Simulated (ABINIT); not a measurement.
## Beyond one shot: SiC (P6_3mc)

Aim: iterate the self-energy on SiC (P6_3mc) and follow the gap from cycle to cycle.

Program: ABINIT 10.8.3. Level of theory: PBE and many-body steps on it, plane waves. Results are calculated unless marked as measured.

**Experimental background.**

- Gap 3.26 eV: band gap at cryogenic temperature; bulk crystal (literature value) (quoted in “Silicon carbide diodes for neutron detection”, 2020, arxiv:2009.14696).

- Gap 3.2 eV: experimental band gap quoted from earlier work; bulk crystal (quoted in “Local vibrational modes of Si vacancy spin qubits in SiC”, 2020, arxiv:2002.00067).

- Gap 3.285 eV: band gap at low temperature, quoted from earlier experiments; bulk crystal (quoted in “Excitation properties of the divacancy in 4H-SiC”, 2018, arxiv:1804.01167).

Most raw output is cut from this account.

### 1. The structure

Symmetry: P6_3mc, No. 186, hexagonal system. The conventional cell has a = 3.076 Å, b = 3.076 Å, c = 10.071 Å, α = 90.00°, β = 90.00°, γ = 120.00°. Si has 4 C at 1.88 to 1.89 Å nearest. Nearest to Si lie 4 C at 1.88 to 1.89 Å. C has 4 Si at 1.88 to 1.89 Å nearest. C has 4 Si at 1.88 to 1.89 Å nearest. Farther neighbours are not listed.

The cell and positions are those that the Materials Project relaxed with its own functionals (PBE, PBE+U or r2SCAN), kept fixed.

### 2. Empty states on the mesh, 3×3×2 mesh, 156 bands

This step: ABINIT 10.8.3; DFT, PBE, plane waves, norm-conserving pseudopotentials.

The sums over transitions need many empty states on a uniform mesh; this step solves for them.

run.abi

```
acell 3*1.0 Angstrom
rprim 
  3.075694149693 -0.000000000023 0.000000000000
  -1.537847074826 2.663629267917 0.000000000000
  0.000000000000 0.000000000000 10.070646480000
ntypat 2
znucl 14 6
natom 8
typat 1 1 1 1 2 2 2 2
xred 
  0.666666666667 0.333333333333 0.937841980000
  0.333333333333 0.666666666667 0.437841980000
  0.000000000000 0.000000000000 0.687894380000
  0.000000000000 0.000000000000 0.187894380000
  0.666666666667 0.333333333333 0.749802590000
  0.333333333333 0.666666666667 0.249802590000
  0.000000000000 0.000000000000 0.500460050000
  0.000000000000 0.000000000000 0.000460050000
pp_dirpath "pseudos"
pseudos "Si.upf, C.upf"
ecut 37
ngkpt 3 3 2
nshiftk 1
shiftk 0 0 0
kptopt 1
chksymbreak 0
iscf -2
irdden 1
istwfk *1
nband 156
nbdbuf 14
tolwfr 1e-09
nstep 60
prtvol 0
indata_prefix "in"
outdata_prefix "out"
tmpdata_prefix "tmp"
```

The run is started by

```bash
$ OMP_NUM_THREADS=1 mpirun -n 4 abinit run.abi > log
```

Run time: 37 s. Hardware: 4 MPI ranks of AMD EPYC 9R45, shared host; peak memory 0.43 GiB; 2.4 min of CPU time.

This step gave:

- gap: 3.011 eV
- k of the valence top: 0, 0, 0
- k of the conduction bottom: 0.3333, 0, 0
- least direct gap: 3.856 eV
- k points computed: 6
- lowest point of the top converged band, above the valence top: 64.1533 eV

On this mesh the gap is 3.011 eV.

The density comes from a self-consistent run that is not shown.

### 3. Screening, 3×3×2 mesh, 142 bands, screening to 130.6 eV

The RPA dielectric matrix is built and inverted for each q.

This step: RPA screening on PBE, plane waves, norm-conserving pseudopotentials.

Changes to run.abi since step 2:

```diff
@@ -26,10 +26,11 @@
 chksymbreak 0
-iscf -2
-irdden 1
 istwfk *1
-nband 156
-nbdbuf 14
-tolwfr 1e-09
-nstep 60
-prtvol 0
+occopt 1
+irdwfk 1
+optdriver 3
+nband 142
+ecuteps 4.8
+inclvkb 2
+awtr 1
+symchi 1
 indata_prefix "in"
```

Run time: 15 s. Hardware: 4 MPI ranks; peak memory 1.1 GiB.

Numbers from this step:

* ε∞ with local fields, on this mesh, along the program's q direction: 9.494
* the same without local fields: 10.38
* plasma frequency: 23.13 eV
* plane waves in the screening matrix: 265

Local fields lower ε∞ by 9 %. On a Γ-centred mesh this coarse the value itself is usually too large, while a short band sum pulls it down.

### 4. G0W0

The self-energy is evaluated for the states that the input lists, and the levels follow from it, in one-shot runs by the linearised quasiparticle equation.

This step: G0W0 on PBE, plane waves, norm-conserving pseudopotentials.

Changes to run.abi since step 3:

```diff
@@ -29,8 +29,17 @@
 irdwfk 1
-optdriver 3
+optdriver 4
 nband 142
+gwcalctyp 0
+ecutsigx 37
+symsigma 1
+nkptgw 2
+kptgw 
+  0.0000000000 0.0000000000 0.0000000000
+  0.3333333333 0.0000000000 0.0000000000
+bdgw 
+  15 18
+  15 18
 ecuteps 4.8
-inclvkb 2
-awtr 1
-symchi 1
+irdscr 1
+ppmodel 1
 indata_prefix "in"
```

Run time: 7.7 s. Hardware: 4 MPI ranks; peak memory 0.91 GiB.

Numbers from this step:

- G0W0 gap on the points computed: 3.624 eV
- starting gap on the mesh: 3.011 eV
- k of the valence top: 0, 0, 0
- k of the conduction bottom: 0.3333, 0, 0
- Z at the valence top: 0.805
- Z at the conduction bottom: 0.829
- least direct G0W0 gap on the computed points: 4.592 eV

The gap on the mesh goes from 3.01 eV to 3.62 eV, a correction of +0.61 eV.

### 5. evGW0, cycle 1

This step: evGW0 on PBE, plane waves, norm-conserving pseudopotentials.

Changes to run.abi since step 4:

```diff
@@ -31,6 +31,6 @@
 nband 142
-gwcalctyp 0
+gwcalctyp 10
 ecutsigx 37
 symsigma 1
-nkptgw 2
+nkptgw 6
 kptgw 
@@ -38,5 +38,13 @@
   0.3333333333 0.0000000000 0.0000000000
+  0.3333333333 0.3333333333 0.0000000000
+  0.0000000000 0.0000000000 0.5000000000
+  0.3333333333 0.0000000000 0.5000000000
+  0.3333333333 0.3333333333 0.5000000000
 bdgw 
-  15 18
-  15 18
+  1 24
+  1 24
+  1 24
+  1 24
+  1 24
+  1 24
 ecuteps 4.8
```

The job ended after 93 s (4 MPI ranks; peak memory 1.5 GiB; 6.2 min of CPU time).

This step gave:

```yaml
quasiparticle_gap_on_the_mesh: 3.691 eV
gap_of_the_density_functional_on_the_mesh: 3.011 eV
k_of_the_valence_top: 0, 0, 0
k_of_the_conduction_bottom: 0.3333, 0, 0
z_at_the_valence_top: 0.805
z_at_the_conduction_bottom: 0.829
least_direct_quasiparticle_gap_on_the_computed_points: 4.74 eV
```

Against G0W0 in ABINIT (3×3×2 mesh, 142 bands, screening to 130.6 eV, Godby-Needs plasmon pole), the gap moves by +0.067 eV. This first cycle still uses the starting levels; it takes the full correction, at all points of the mesh, and its linearised value is 3.591 eV, which differs from the one-shot value, so the two runs differ in points or set-up as well.

### 6. evGW0, cycle 2

The corrected levels of the last cycle go back in.

Changes to run.abi since step 5:

```diff
@@ -52,2 +52,3 @@
 ppmodel 1
+irdqps 1
 indata_prefix "in"
```

The job ended after 94 s (4 MPI ranks; peak memory 1.5 GiB; 6.2 min of CPU time).

Numbers from this step:

| Quantity | Value |
| --- | --- |
| quasiparticle gap on the mesh | 3.667 eV |
| gap of the density functional on the mesh | 3.011 eV |
| k of the valence top | 0, 0, 0 |
| k of the conduction bottom | 0.3333, 0, 0 |
| least direct quasiparticle gap on the computed points | 4.680 eV |

Against the cycle before, the gap moves by −0.024 eV.

### 7. evGW0, cycle 3

run.abi is that of step 6.

Elapsed: 91 s, on 4 MPI ranks; peak memory 1.5 GiB; 6.1 min of CPU time.

This step gave:

```yaml
quasiparticle_gap_on_the_mesh: 3.662 eV
gap_of_the_density_functional_on_the_mesh: 3.011 eV
k_of_the_valence_top: 0, 0, 0
k_of_the_conduction_bottom: 0.3333, 0, 0
least_direct_quasiparticle_gap_on_the_computed_points: 4.681 eV
```

Against the cycle before, the gap moves by −0.005 eV.

### 8. Screening, 3×3×2 mesh, 142 bands, screening to 130.6 eV

This step: RPA screening on PBE, plane waves, norm-conserving pseudopotentials.

Changes to run.abi since step 7:

```diff
@@ -29,26 +29,13 @@
 irdwfk 1
-optdriver 4
+optdriver 3
 nband 142
+ecuteps 4.8
+inclvkb 2
+awtr 1
+symchi 1
 gwcalctyp 10
-ecutsigx 37
-symsigma 1
-nkptgw 6
-kptgw 
-  0.0000000000 0.0000000000 0.0000000000
-  0.3333333333 0.0000000000 0.0000000000
-  0.3333333333 0.3333333333 0.0000000000
-  0.0000000000 0.0000000000 0.5000000000
-  0.3333333333 0.0000000000 0.5000000000
-  0.3333333333 0.3333333333 0.5000000000
-bdgw 
-  1 24
-  1 24
-  1 24
-  1 24
-  1 24
-  1 24
-ecuteps 4.8
-irdscr 1
-ppmodel 1
-irdqps 1
+mbpt_sciss 0.898 eV
+nqptdm 1
+qptdm 
+  0 0 0
 indata_prefix "in"
```

Elapsed: 9.6 s, on 4 MPI ranks; peak memory 1.1 GiB; 37 s of CPU time.

Numbers from this step:

- ε∞ with local fields, on this mesh, along the program's q direction: 8.554
- the same without local fields: 9.284
- plasma frequency: 23.13 eV
- plane waves in the screening matrix: 265

This screening uses the functional's bands under a rigid shift, the mean opening of the cycle before.

### 9. Screening, 3×3×2 mesh, 142 bands, screening to 130.6 eV

This step: RPA screening on PBE from quasiparticle energies, plane waves, norm-conserving pseudopotentials.

Changes to run.abi since step 8:

```diff
@@ -35,7 +35,11 @@
 symchi 1
+irdqps 1
 gwcalctyp 10
-mbpt_sciss 0.898 eV
-nqptdm 1
+nqptdm 5
 qptdm 
-  0 0 0
+  0.3333333333 0.0000000000 0.0000000000
+  0.3333333333 0.3333333333 0.0000000000
+  0.0000000000 0.0000000000 0.5000000000
+  0.3333333333 0.0000000000 0.5000000000
+  0.3333333333 0.3333333333 0.5000000000
 indata_prefix "in"
```

mrgscr.stdin

```
2
merged
q0_SCR
out_SCR
1
```

The run is started by

```bash
$ OMP_NUM_THREADS=1 mpirun -n 4 abinit run.abi > log; mrgscr < mrgscr.stdin
```

Wall time 7.2 s (4 MPI ranks); peak memory 0.92 GiB.

This step gave:

```yaml
plasma_frequency: 23.13 eV
plane_waves_in_the_screening_matrix: 265
```

This screening reads the quasiparticle levels of the cycle before.

### 10. evGW, cycle 1

This step: evGW on PBE, plane waves, norm-conserving pseudopotentials.

Changes to run.abi since step 9:

```diff
@@ -29,12 +29,10 @@
 irdwfk 1
-optdriver 3
+optdriver 4
 nband 142
-ecuteps 4.8
-inclvkb 2
-awtr 1
-symchi 1
-irdqps 1
 gwcalctyp 10
-nqptdm 5
-qptdm 
+ecutsigx 37
+symsigma 1
+nkptgw 6
+kptgw 
+  0.0000000000 0.0000000000 0.0000000000
   0.3333333333 0.0000000000 0.0000000000
@@ -44,2 +42,13 @@
   0.3333333333 0.3333333333 0.5000000000
+bdgw 
+  1 24
+  1 24
+  1 24
+  1 24
+  1 24
+  1 24
+ecuteps 4.8
+irdscr 1
+ppmodel 1
+irdqps 1
 indata_prefix "in"
```

The run is started by

```bash
$ OMP_NUM_THREADS=1 mpirun -n 4 abinit run.abi > log
```

The job ended after 91 s (4 MPI ranks; peak memory 1.5 GiB).

Numbers from this step:

```
quasiparticle gap on the mesh                         : 3.767 eV
gap of the density functional on the mesh             : 3.011 eV
k of the valence top                                  : 0, 0, 0
k of the conduction bottom                            : 0.3333, 0, 0
least direct quasiparticle gap on the computed points : 4.797 eV
```

Against G0W0 in ABINIT (3×3×2 mesh, 142 bands, screening to 130.6 eV, Godby-Needs plasmon pole), the gap moves by +0.143 eV.

### 11. Screening, 3×3×2 mesh, 142 bands, screening to 130.6 eV

This step: RPA screening on PBE, plane waves, norm-conserving pseudopotentials.

Changes to run.abi since step 10:

```diff
@@ -29,26 +29,13 @@
 irdwfk 1
-optdriver 4
+optdriver 3
 nband 142
+ecuteps 4.8
+inclvkb 2
+awtr 1
+symchi 1
 gwcalctyp 10
-ecutsigx 37
-symsigma 1
-nkptgw 6
-kptgw 
-  0.0000000000 0.0000000000 0.0000000000
-  0.3333333333 0.0000000000 0.0000000000
-  0.3333333333 0.3333333333 0.0000000000
-  0.0000000000 0.0000000000 0.5000000000
-  0.3333333333 0.0000000000 0.5000000000
-  0.3333333333 0.3333333333 0.5000000000
-bdgw 
-  1 24
-  1 24
-  1 24
-  1 24
-  1 24
-  1 24
-ecuteps 4.8
-irdscr 1
-ppmodel 1
-irdqps 1
+mbpt_sciss 1.017 eV
+nqptdm 1
+qptdm 
+  0 0 0
 indata_prefix "in"
```

The job ended after 9.3 s (4 MPI ranks; peak memory 1.1 GiB).

This step gave:

```yaml
eps_infinity_with_local_fields_on_this_mesh_along_the_program_s_q_direction: 8.446
the_same_without_local_fields: 9.158
plasma_frequency: 23.13 eV
plane_waves_in_the_screening_matrix: 265
```

This screening uses the functional's bands under a rigid shift, the mean opening of the cycle before.

### 12. Screening, 3×3×2 mesh, 142 bands, screening to 130.6 eV

This step: RPA screening on PBE from quasiparticle energies, plane waves, norm-conserving pseudopotentials.

Changes to run.abi since step 11:

```diff
@@ -35,7 +35,11 @@
 symchi 1
+irdqps 1
 gwcalctyp 10
-mbpt_sciss 1.017 eV
-nqptdm 1
+nqptdm 5
 qptdm 
-  0 0 0
+  0.3333333333 0.0000000000 0.0000000000
+  0.3333333333 0.3333333333 0.0000000000
+  0.0000000000 0.0000000000 0.5000000000
+  0.3333333333 0.0000000000 0.5000000000
+  0.3333333333 0.3333333333 0.5000000000
 indata_prefix "in"
```

mrgscr.stdin is that of step 9.

The run is started by

```bash
$ OMP_NUM_THREADS=1 mpirun -n 4 abinit run.abi > log; mrgscr < mrgscr.stdin
```

It took 7.2 s on 4 MPI ranks; peak memory 0.92 GiB.

This step gave:

- plasma frequency: 23.13 eV
- plane waves in the screening matrix: 265

This screening reads the quasiparticle levels of the cycle before.

### 13. evGW, cycle 2

This step: evGW on PBE, plane waves, norm-conserving pseudopotentials.

Changes to run.abi since step 12:

```diff
@@ -29,12 +29,10 @@
 irdwfk 1
-optdriver 3
+optdriver 4
 nband 142
-ecuteps 4.8
-inclvkb 2
-awtr 1
-symchi 1
-irdqps 1
 gwcalctyp 10
-nqptdm 5
-qptdm 
+ecutsigx 37
+symsigma 1
+nkptgw 6
+kptgw 
+  0.0000000000 0.0000000000 0.0000000000
   0.3333333333 0.0000000000 0.0000000000
@@ -44,2 +42,13 @@
   0.3333333333 0.3333333333 0.5000000000
+bdgw 
+  1 24
+  1 24
+  1 24
+  1 24
+  1 24
+  1 24
+ecuteps 4.8
+irdscr 1
+ppmodel 1
+irdqps 1
 indata_prefix "in"
```

The run is started by

```bash
$ OMP_NUM_THREADS=1 mpirun -n 4 abinit run.abi > log
```

Run time: 92 s. Hardware: 4 MPI ranks; peak memory 1.5 GiB; 6.1 min of CPU time.

This step gave:

```
quasiparticle gap on the mesh                         : 3.774 eV
gap of the density functional on the mesh             : 3.011 eV
k of the valence top                                  : 0, 0, 0
k of the conduction bottom                            : 0.3333, 0, 0
least direct quasiparticle gap on the computed points : 4.805 eV
```

Against the cycle before, the gap moves by +0.007 eV.

### 14. Side by side

Times are wall times on 4 MPI ranks of AMD EPYC 9R45, shared host, good to a factor of about two. A run's time includes the screening step that it read.

```
           run   mesh  bands  screening cutoff (eV)  DFT gap (eV)  gap on the mesh (eV)  direct (eV)  ε∞ used     time
          G0W0  3×3×2    142                  130.6         3.011                 3.624        4.592     9.49     23 s
evGW0, cycle 1  3×3×2    142                  130.6         3.011                 3.691        4.740     9.49  1.8 min
evGW0, cycle 2  3×3×2    142                  130.6         3.011                 3.667        4.680     9.49  1.8 min
evGW0, cycle 3  3×3×2    142                  130.6         3.011                 3.662        4.681     9.49  1.8 min
 evGW, cycle 1  3×3×2    142                  130.6         3.011                 3.767        4.797     8.55  1.8 min
 evGW, cycle 2  3×3×2    142                  130.6         3.011                 3.774        4.805     8.45  1.8 min
```

### 15. Results

```yaml
g0w0: 3.624 eV
evgw0_cycle_1: 3.691 eV
evgw0_cycle_2: 3.667 eV
evgw0_cycle_3: 3.662 eV
evgw_cycle_1: 3.767 eV
evgw_cycle_2: 3.774 eV
known_limits: not at the basis limit; coarse k mesh
```

Only the bands that the input lists are updated; the others, empty or deep, keep the functional's energies or take a rigid shift. The evGW loop starts from the last levels of evGW0, so its cycles and time come on top of those. evGW0 ends at 3.66 eV, +0.04 eV from G0W0, after 3 cycles that took 4.6 min beside the first screening; the last moved the gap by 0.005 eV. evGW ends at 3.77 eV, +0.15 eV from G0W0, after 2 cycles that took 3.6 min beside the first screening; the last moved the gap by 0.007 eV. The first cycle of evGW0 takes the full correction, without the factor Z, so it overshoots the one-shot value. Against experiment, by evGW, cycle 2: the gap of 3.77 eV lies +0.51 eV from the measured 3.26 eV (kind not stated, quoted 2020); the gap of 3.77 eV lies +0.57 eV from the measured 3.2 eV (kind not stated, quoted 2020); the gap of 3.77 eV lies +0.49 eV from the measured 3.285 eV (kind not stated, quoted 2018). These are gaps on the mesh, at modest bands and cutoff. The calculation has static nuclei and no excitons; a measured gap holds zero-point and thermal motion, which mostly lowers it. Bands and cutoff are finite, so the gap is not at the basis limit. The miss can reach some tenths of an eV and take either sign; the mesh is an error of its own. A denser mesh or path gives a starting gap of 2.23 eV: the GW mesh misses a band edge, so its gaps are not the fundamental one. The 3×3×2 mesh is coarse for this cell, which bears on the long-range parts of exchange and screening. In the updated screening the q = 0 part is built from Kohn-Sham bands under a rigid shift, the other q from the quasiparticle levels.

[Paths, hosts, dates, memory and timing lines, banners, echoed tables and standing remarks are left out of the program output.]

[Logs are printed without paths, hosts, clocks, repeated set-up lines and the standing remarks that a program may print on its own settings, such as how far it seeks lower states.]

[Runs of the session that timed out or met a known fault of the program may be left out.]

[Hosts, paths, dates, database ids (printed as entryN), source tags and the programs' standing remarks are cut or masked in the printed files.]

[G0W0 gaps are taken among the corrected bands and points alone; a level outside them can change the order at an edge.]

[Where the unnamed code stands beside ABINIT at settings called matched, ABINIT's density can come from a denser mesh and the files from another edition; pairs whose starting gaps differed by over 0.03 eV were left out, so agreement reads better than it is.]
